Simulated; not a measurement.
# Al2O3 (R-3c): H_i (bond centre, by O), q = 0, part 2 of 2

One charge state (0) of a hydrogen interstitial in Al2O3 (R-3c), run in a cell of 80 host atoms with 1 H put in.

Plane-wave PAW DFT, PBEsol; relaxation and single points of a defect supercell.

So far: The starting structure; Geometry, PBEsol.

## 2. Geometry, PBEsol (continued)

Level of this step: plane-wave PAW DFT, PBEsol; relaxation of all atoms of a defect supercell; PAW set soft_1.

Relaxation path:

```
step  energy less that of the first step (eV)  largest force component (eV/Å)
   1                                   0.0000                         39.0195
   2                                  -7.5016                         17.9098
   3                                 -12.1061                          4.9057
   4                                 -13.0483                          1.0258
   5                                 -13.2703                          0.6545
   6                                 -13.4076                          0.8779
   7                                 -13.5878                          0.7111
   8                                 -13.7731                          0.8162
   9                                 -13.9172                          1.0248
  10                                 -14.1976                          0.8271
  11                                 -14.4413                          0.2950
  12                                 -14.5181                          0.0220
  13                                 -14.5185                          0.0161
```

The atoms that moved most (Å, from the sites as typed, ahead of the random displacement, the mean shift of all atoms taken out):

| atom | dx | dy | dz | length |
| --- | --- | --- | --- | --- |
| H81 | -0.817 | 0.055 | 1.486 | 1.697 |
| O49 | 0.056 | 0.008 | -0.046 | 0.073 |
| O20 | -0.005 | -0.044 | -0.046 | 0.064 |
| O26 | -0.020 | 0.034 | -0.046 | 0.060 |
| O57 | 0.040 | -0.036 | 0.009 | 0.055 |
| O65 | 0.026 | 0.043 | 0.009 | 0.051 |
| O38 | -0.035 | -0.009 | 0.008 | 0.037 |
| Al54 | 0.024 | -0.005 | -0.022 | 0.033 |

The largest force component ends at 0.0161 eV/Å, within the tolerance of 0.02 eV/Å. The energy fell by 14.52 eV, counted from the randomly displaced start.

Neighbours of H81 at the end:

```
atom  distance (Å)
Al73         1.922
 Al2         1.922
 O57         2.035
 O49         2.036
 O20         2.036
 O65         2.036
 O38         2.036
 O26         2.036
```

## 3. Single point

Defect states can disperse in a cell of this size, so the energy is taken again at a 2×2×2 shifted mesh, on the relaxed structure. This run also reports how far each state near the gap is spread, and the spin density at the nuclei.

The sampling is now a 2×2×2 shifted mesh.

File q0_M1.point/input.yaml:

```yaml
crystal:
  checkpoint: "../q0_M1.relax.run"
  host: checkpoint
basis:
  ecutwfc: 420
  xc_grid: 2
hamiltonian:
  xc: pbesol
  pseudopotentials: { kind: paw, paw: { folder: soft_1 }, xc_functional: pbe }
kpoints:
  mp_grid: { grid: [2, 2, 2], shift: [0.5, 0.5, 0.5] }
magnetization:
  spin_polarized: true
  initial_magnetization: 1
  spin_locking: { lock_magnetization: hard }
scf:
  occupations: { method: fermi_dirac, width: 0.01 }
  max_iter: 80
output:
  forces: true
  eigenvalues: true
  charged_corrections:
    epsilon: [3.29, 3.29, 3.26]
    static_epsilon: [9.66, 9.66, 11.75]
    defect_position: [0.525524, 0.35206, 0.448988]
  eigenstates: { localisation: true }
  populations: true
  efg: {}
checkpoint:
  read: "../q0_M1.relax.run"
  write: "../q0_M1.point.run"
  compress: false
  write_wavefunctions: false
  write_every: 100000
```

Started as:

```bash
$ dft run input.yaml --threads 4 --pin off --max-ram 7536MiB --backend cpu --events-out ev --progress --plain --runs-dir out
```

Numbers of over 12 decimals in the logs are rounded to 6 here.

Log:

```text
[...]
crystal.checkpoint: the structure is that of <dir>, a `relax` run, at its step 13: its result, under pbesol at a charge of 0 e; 81 atoms read, 0 with a starting moment; crystal.structure_sha256 for this input is
[...]
Crystal: 81 atoms, lattice volume = 684.717 Å³
Basis set: ecut = 420 eV, 13355 PW (Γ), exchange–correlation on 144×144×144 points (8 copies of the dense FFT grid, shifted against one another)
Bands: 274, of which v1, the nominal top of the filled ones, is band 193 counted from 1 (192 counted from 0)
Symmetry: 1 space group operations
[...]
k-points: 4 of 8 (time reversal used)
[...]
Starting moments: Σ|m| = 1 μB on 81 of 81 sites; this step starts from the density that it was given
[...]
iter 1 solved again at ethr=2.63e-7 eV; its pass at ethr=3.10e-3 eV (dr2=1.01e-3 eV) is discarded
[...]
SCF iter   6: F=-43843.377976 eV  HF=-43843.377976 eV  |F-HF|=1.02e-8  |Δ(HF+E_count)|=   2.24e-8  Δρ=1.10e-6 (↑1.10e-6 ↓1.10e-6)  dr2=2.50e-8  dr2_m=2.11e-10  M=1.000 μB ∫|m|=1.059 μB  ethr=2.60e-11  ⟨swp⟩=9.8  Hψ=8605  notcnv=0
SCF 1 converged in 6 iterations: F = -43843.377976 eV  dr2 = 2.50e-8
[...]
SCF converged after 6 iterations
Stability checked in part: among states of this total moment the steps that led to this state did not find it unstable. No probe was made; neither looks for a lower state of another moment (fixed_total_moment; see scf.lower_state_search)
Magnetization: 1.0000 μB (193.0000 up, 192.0000 down)
Absolute magnetization: 1.0591 μB (∫|ρ↑−ρ↓|, with the PAW one-centre terms)
[...]
Per-site moments (μB) at R_I (Å): [(2.42812980466011e-7, 0.767684), (0.00233513, 0.778940), (2.3159705420197095e-5, 0.767439), [... 78 left out ...]
Free energy (F): -43843.377976 eV
[...]
Internal energy: -43843.377976 eV  (E = F + TS)
E sigma→0 (E₀):  -43843.377976 eV
Fermi energy:    11.186139 (↑ 12.123543, ↓ 9.803276) eV
[...]
--- Forces (eV/Å), atoms counted from 1 ---
  atom   1  Al    -0.00074748     0.00004659     0.00712912
  atom   2  Al    -0.00140762    -0.00029779     0.00736709
  [... 15 atoms left out ...]
  atom  18  O     -0.00350688     0.00674269    -0.00376205
  [... 1 atom left out ...]
  atom  20  O     -0.02363135    -0.01619846    -0.01417577
  [... 5 atoms left out ...]
  atom  26  O      0.00046394     0.02963324    -0.01446369
  [... 14 atoms left out ...]
  atom  41  Al    -0.00812650    -0.00426593     0.00488420
  [... 5 atoms left out ...]
  atom  47  O     -0.00273454    -0.00652583    -0.00308389
  [... 1 atom left out ...]
  atom  49  O      0.02471002    -0.01304079    -0.01179449
  [... 3 atoms left out ...]
  atom  53  Al    -0.00457182     0.00356657     0.00725554
  atom  54  Al    -0.00800914     0.00473274    -0.00482393
  [... 26 atoms left out ...]
  atom  81  H     -0.00035991     0.00054629    -0.00102858
  max |Σ_I F_I| component: 7.23e-7 eV/Å
--- PAW observables at the nuclei: V_zz in 10²¹ V/m², potentials from the cell's mean, atoms counted from 1 ---
  [... 2 lines on atoms farther from the defect left out ...]
  atom   2  Al V_zz =    +0.114497   η = 0.0078   by run symmetry: allowed
            electrostatic potential = -1231.344889 V   contact ρ = 10081.575021 e/Å³   contact ρ_s (e/Å³): all electrons -0.096635, valence -0.095774
  [... 30 lines on atoms farther from the defect left out ...]
  atom  18  O  V_zz =    -3.763638   η = 0.5013   by run symmetry: allowed
[...]
atom  20  O  V_zz =    -3.517077   η = 0.5359   by run symmetry: allowed
[...]
atom  26  O  V_zz =    -3.516599   η = 0.5366   by run symmetry: allowed
[...]
atom  41  Al V_zz =    +0.467763   η = 0.5078   by run symmetry: allowed
[...]
atom  47  O  V_zz =    -3.763957   η = 0.5012   by run symmetry: allowed
[...]
atom  49  O  V_zz =    -3.516321   η = 0.5364   by run symmetry: allowed
[...]
atom  53  Al V_zz =    +0.599693   η = 0.4014   by run symmetry: allowed
[...]
atom  54  Al V_zz =    +0.467562   η = 0.5085   by run symmetry: allowed
[...]
atom  81  H  V_zz =    +0.742060   η = 0.0000   by run symmetry: allowed
[...]
--- Band table (eV; the first three rows and the last of 8) ---
[...]
[... further k-points left out ...]
--- Löwdin populations: 81 sites ---
  site symbol       q [e]    m [muB]
     0     Al      1.7448     0.0005
     1     Al      1.7861     0.0159
  [... 15 atoms left out ...]
    17      O      6.7724    -0.0002
  [... 1 atom left out ...]
    19      O      6.7619     0.0521
  [... 5 atoms left out ...]
    25      O      6.7619     0.0521
  [... 14 atoms left out ...]
    40     Al      1.7468    -0.0015
  [... 5 atoms left out ...]
    46      O      6.7724    -0.0002
  [... 1 atom left out ...]
    48      O      6.7619     0.0522
  [... 3 atoms left out ...]
    52     Al      1.7465     0.0024
    53     Al      1.7468    -0.0015
  [... 26 atoms left out ...]
    80      H      0.9661     0.6129
  spilling = 0.007897 (of n_electrons = 385.000000)
```

Wall time 56 s (4 threads of Intel Xeon 6975P-C (Granite Rapids), shared host); peak memory 4 GiB; 3.4 min of CPU time.

Under PBEsol at a 2×2×2 shifted mesh the largest force component on this structure is 0.03 eV/Å.

States next to the filling edge at the first k-point, on the run's own zero (eigenstates.tsv). The participation number counts the atoms that a state is spread over, of 81; bands count from 0.

| spin | band | energy (eV) | occupation | participation | largest share on | share |
| --- | --- | --- | --- | --- | --- | --- |
| down | 186 | 7.265 | 1.00 | 40.6 | O29 | 0.04 |
| down | 187 | 7.268 | 1.00 | 48.3 | O6 | 0.03 |
| down | 188 | 7.304 | 1.00 | 49.2 | O16 | 0.03 |
| down | 189 | 7.304 | 1.00 | 49.2 | O35 | 0.03 |
| down | 190 | 7.488 | 1.00 | 52.0 | O76 | 0.03 |
| down | 191 | 7.488 | 1.00 | 52.0 | O68 | 0.03 |
| down | 192 | 12.112 | 0.00 | 3.7 | H81 | 0.50 |
| down | 193 | 14.059 | 0.00 | 76.7 | H81 | 0.03 |
| down | 194 | 15.428 | 0.00 | 78.6 | O16 | 0.02 |
| down | 195 | 16.363 | 0.00 | 60.5 | Al2 | 0.03 |
| down | 196 | 16.468 | 0.00 | 62.8 | Al14 | 0.02 |
| up | 187 | 7.258 | 1.00 | 43.8 | O6 | 0.04 |
| up | 188 | 7.294 | 1.00 | 49.6 | O16 | 0.03 |
| up | 189 | 7.294 | 1.00 | 49.7 | O35 | 0.03 |
| up | 190 | 7.476 | 1.00 | 51.6 | O6 | 0.03 |
| up | 191 | 7.476 | 1.00 | 51.6 | O48 | 0.03 |
| up | 192 | 10.185 | 1.00 | 3.9 | H81 | 0.47 |
| up | 193 | 13.987 | 0.00 | 79.7 | O6 | 0.01 |
| up | 194 | 15.400 | 0.00 | 78.9 | O16 | 0.02 |
| up | 195 | 16.297 | 0.00 | 53.6 | Al2 | 0.05 |
| up | 196 | 16.462 | 0.00 | 62.1 | Al14 | 0.02 |
| up | 197 | 16.606 | 0.00 | 71.4 | O57 | 0.02 |

Under PBEsol at the first k-point of a 2×2×2 shifted mesh, the highest filled state is spin up, spread over 4 of 81 atoms, and the lowest empty one, 1.93 eV above it, is spin down, spread over 4 of 81 atoms.

Löwdin populations of the atoms near the centre, and their excess over far atoms of the same element, which can also hold differences between inequivalent host sites (the log counts sites from 0):

```
atom  distance from the centre (Å)  electrons  excess
 Al2                          0.93      1.786   0.041
 O49                          0.96      6.762  -0.011
 H81                          1.70      0.966       -
 O18                          2.14      6.772  -0.001
 O47                          2.21      6.772  -0.001
 O20                          2.25      6.762  -0.011
Al53                          2.26      1.746   0.001
 O26                          2.27      6.762  -0.011
```

The largest moments in the atoms' spheres: H81 0.53, O57 0.05, O49 0.05, O65 0.05, O20 0.05, O38 0.05 μB.

Isotropic hyperfine couplings from the contact spin densities (Fermi contact term with core polarisation, no dipolar part), the largest:

```
atom  isotope  distance from the centre (Å)  contact spin density (e/Å³)  A (MHz)
 H81       1H                          1.70                         1.93   1280.2
 O57      17O                          2.98                        0.400    -36.0
 O49      17O                          0.96                        0.400    -35.9
 O65      17O                          2.99                        0.400    -35.9
 O20      17O                          2.25                        0.400    -35.9
 O38      17O                          3.62                        0.400    -35.9
 O26      17O                          2.27                        0.399    -35.8
Al73     27Al                          3.50                      -0.0967    -16.7
 Al2     27Al                          0.93                      -0.0966    -16.7
Al12     27Al                          4.82                       0.0371      6.4
```

## 4. What came out

```
charge                                                                 : 0
total moment                                                           : 1.00 μB, locked in the input
energy gained in the first finished relaxation of this state as set up : 14.52 eV, from the start as set up
largest displacement from the places given at the start                : 1.70 Å
neighbours of H81                                                      : Al 1.92, Al 1.92, O 2.04, O 2.04, O 2.04, O 2.04, O 2.04, O 2.04 Å
highest filled state at the first k-point                              : spin up, spread over 4 of 81 atoms
lowest empty state at the first k-point                                : 1.93 eV above it, spin down, spread over 4 of 81 atoms
largest moment in an atom's sphere                                     : 0.53 μB on H81
largest contact hyperfine coupling                                     : 1280 MHz (1H, H81)
```

In words: At charge 0 the cell relaxes by 14.52 eV from its start (a figure that depends in part on that start) in its first finished relaxation; after the last one (PBEsol) atoms stand up to 1.70 Å from the places given at the start; at the first k-point the highest filled state is spread over 4 of 81 atoms and the lowest empty one lies 1.93 eV above it. place-levels (PBEsol) holds charge 0 at 1 μB, and puts (+1/0) at 4.81 eV (no change of the lowest state) and (0/−1) at 3.77 eV (no change of the lowest state) above the valence top, with a gap of 6.04 eV. The energy fell by 14.519 eV from the randomly displaced start; against the sites as typed, H81 ends farthest off, by 1.70 Å, once the mean shift is taken out. H81 ends 1.70 Å from where it was put, so the defect's name tells the start alone. Keep in mind: PBEsol makes the gap too small and tends to spread out bound carriers.

[Logs are printed without paths, hosts, clocks, repeated set-up lines and the standing remarks that a program may print on its own settings, such as how far it seeks lower states.]

[Hosts, paths, dates, database ids (printed as entryN), source tags and the programs' standing remarks are cut or masked in the printed files.]

[A defect's name tells the site on which it was built; relaxed atoms can leave that site.]

[For some hosts the program warned that the k-mesh of the response run may be too coarse for force constants and the static dielectric constant; such warnings are not shown here.]
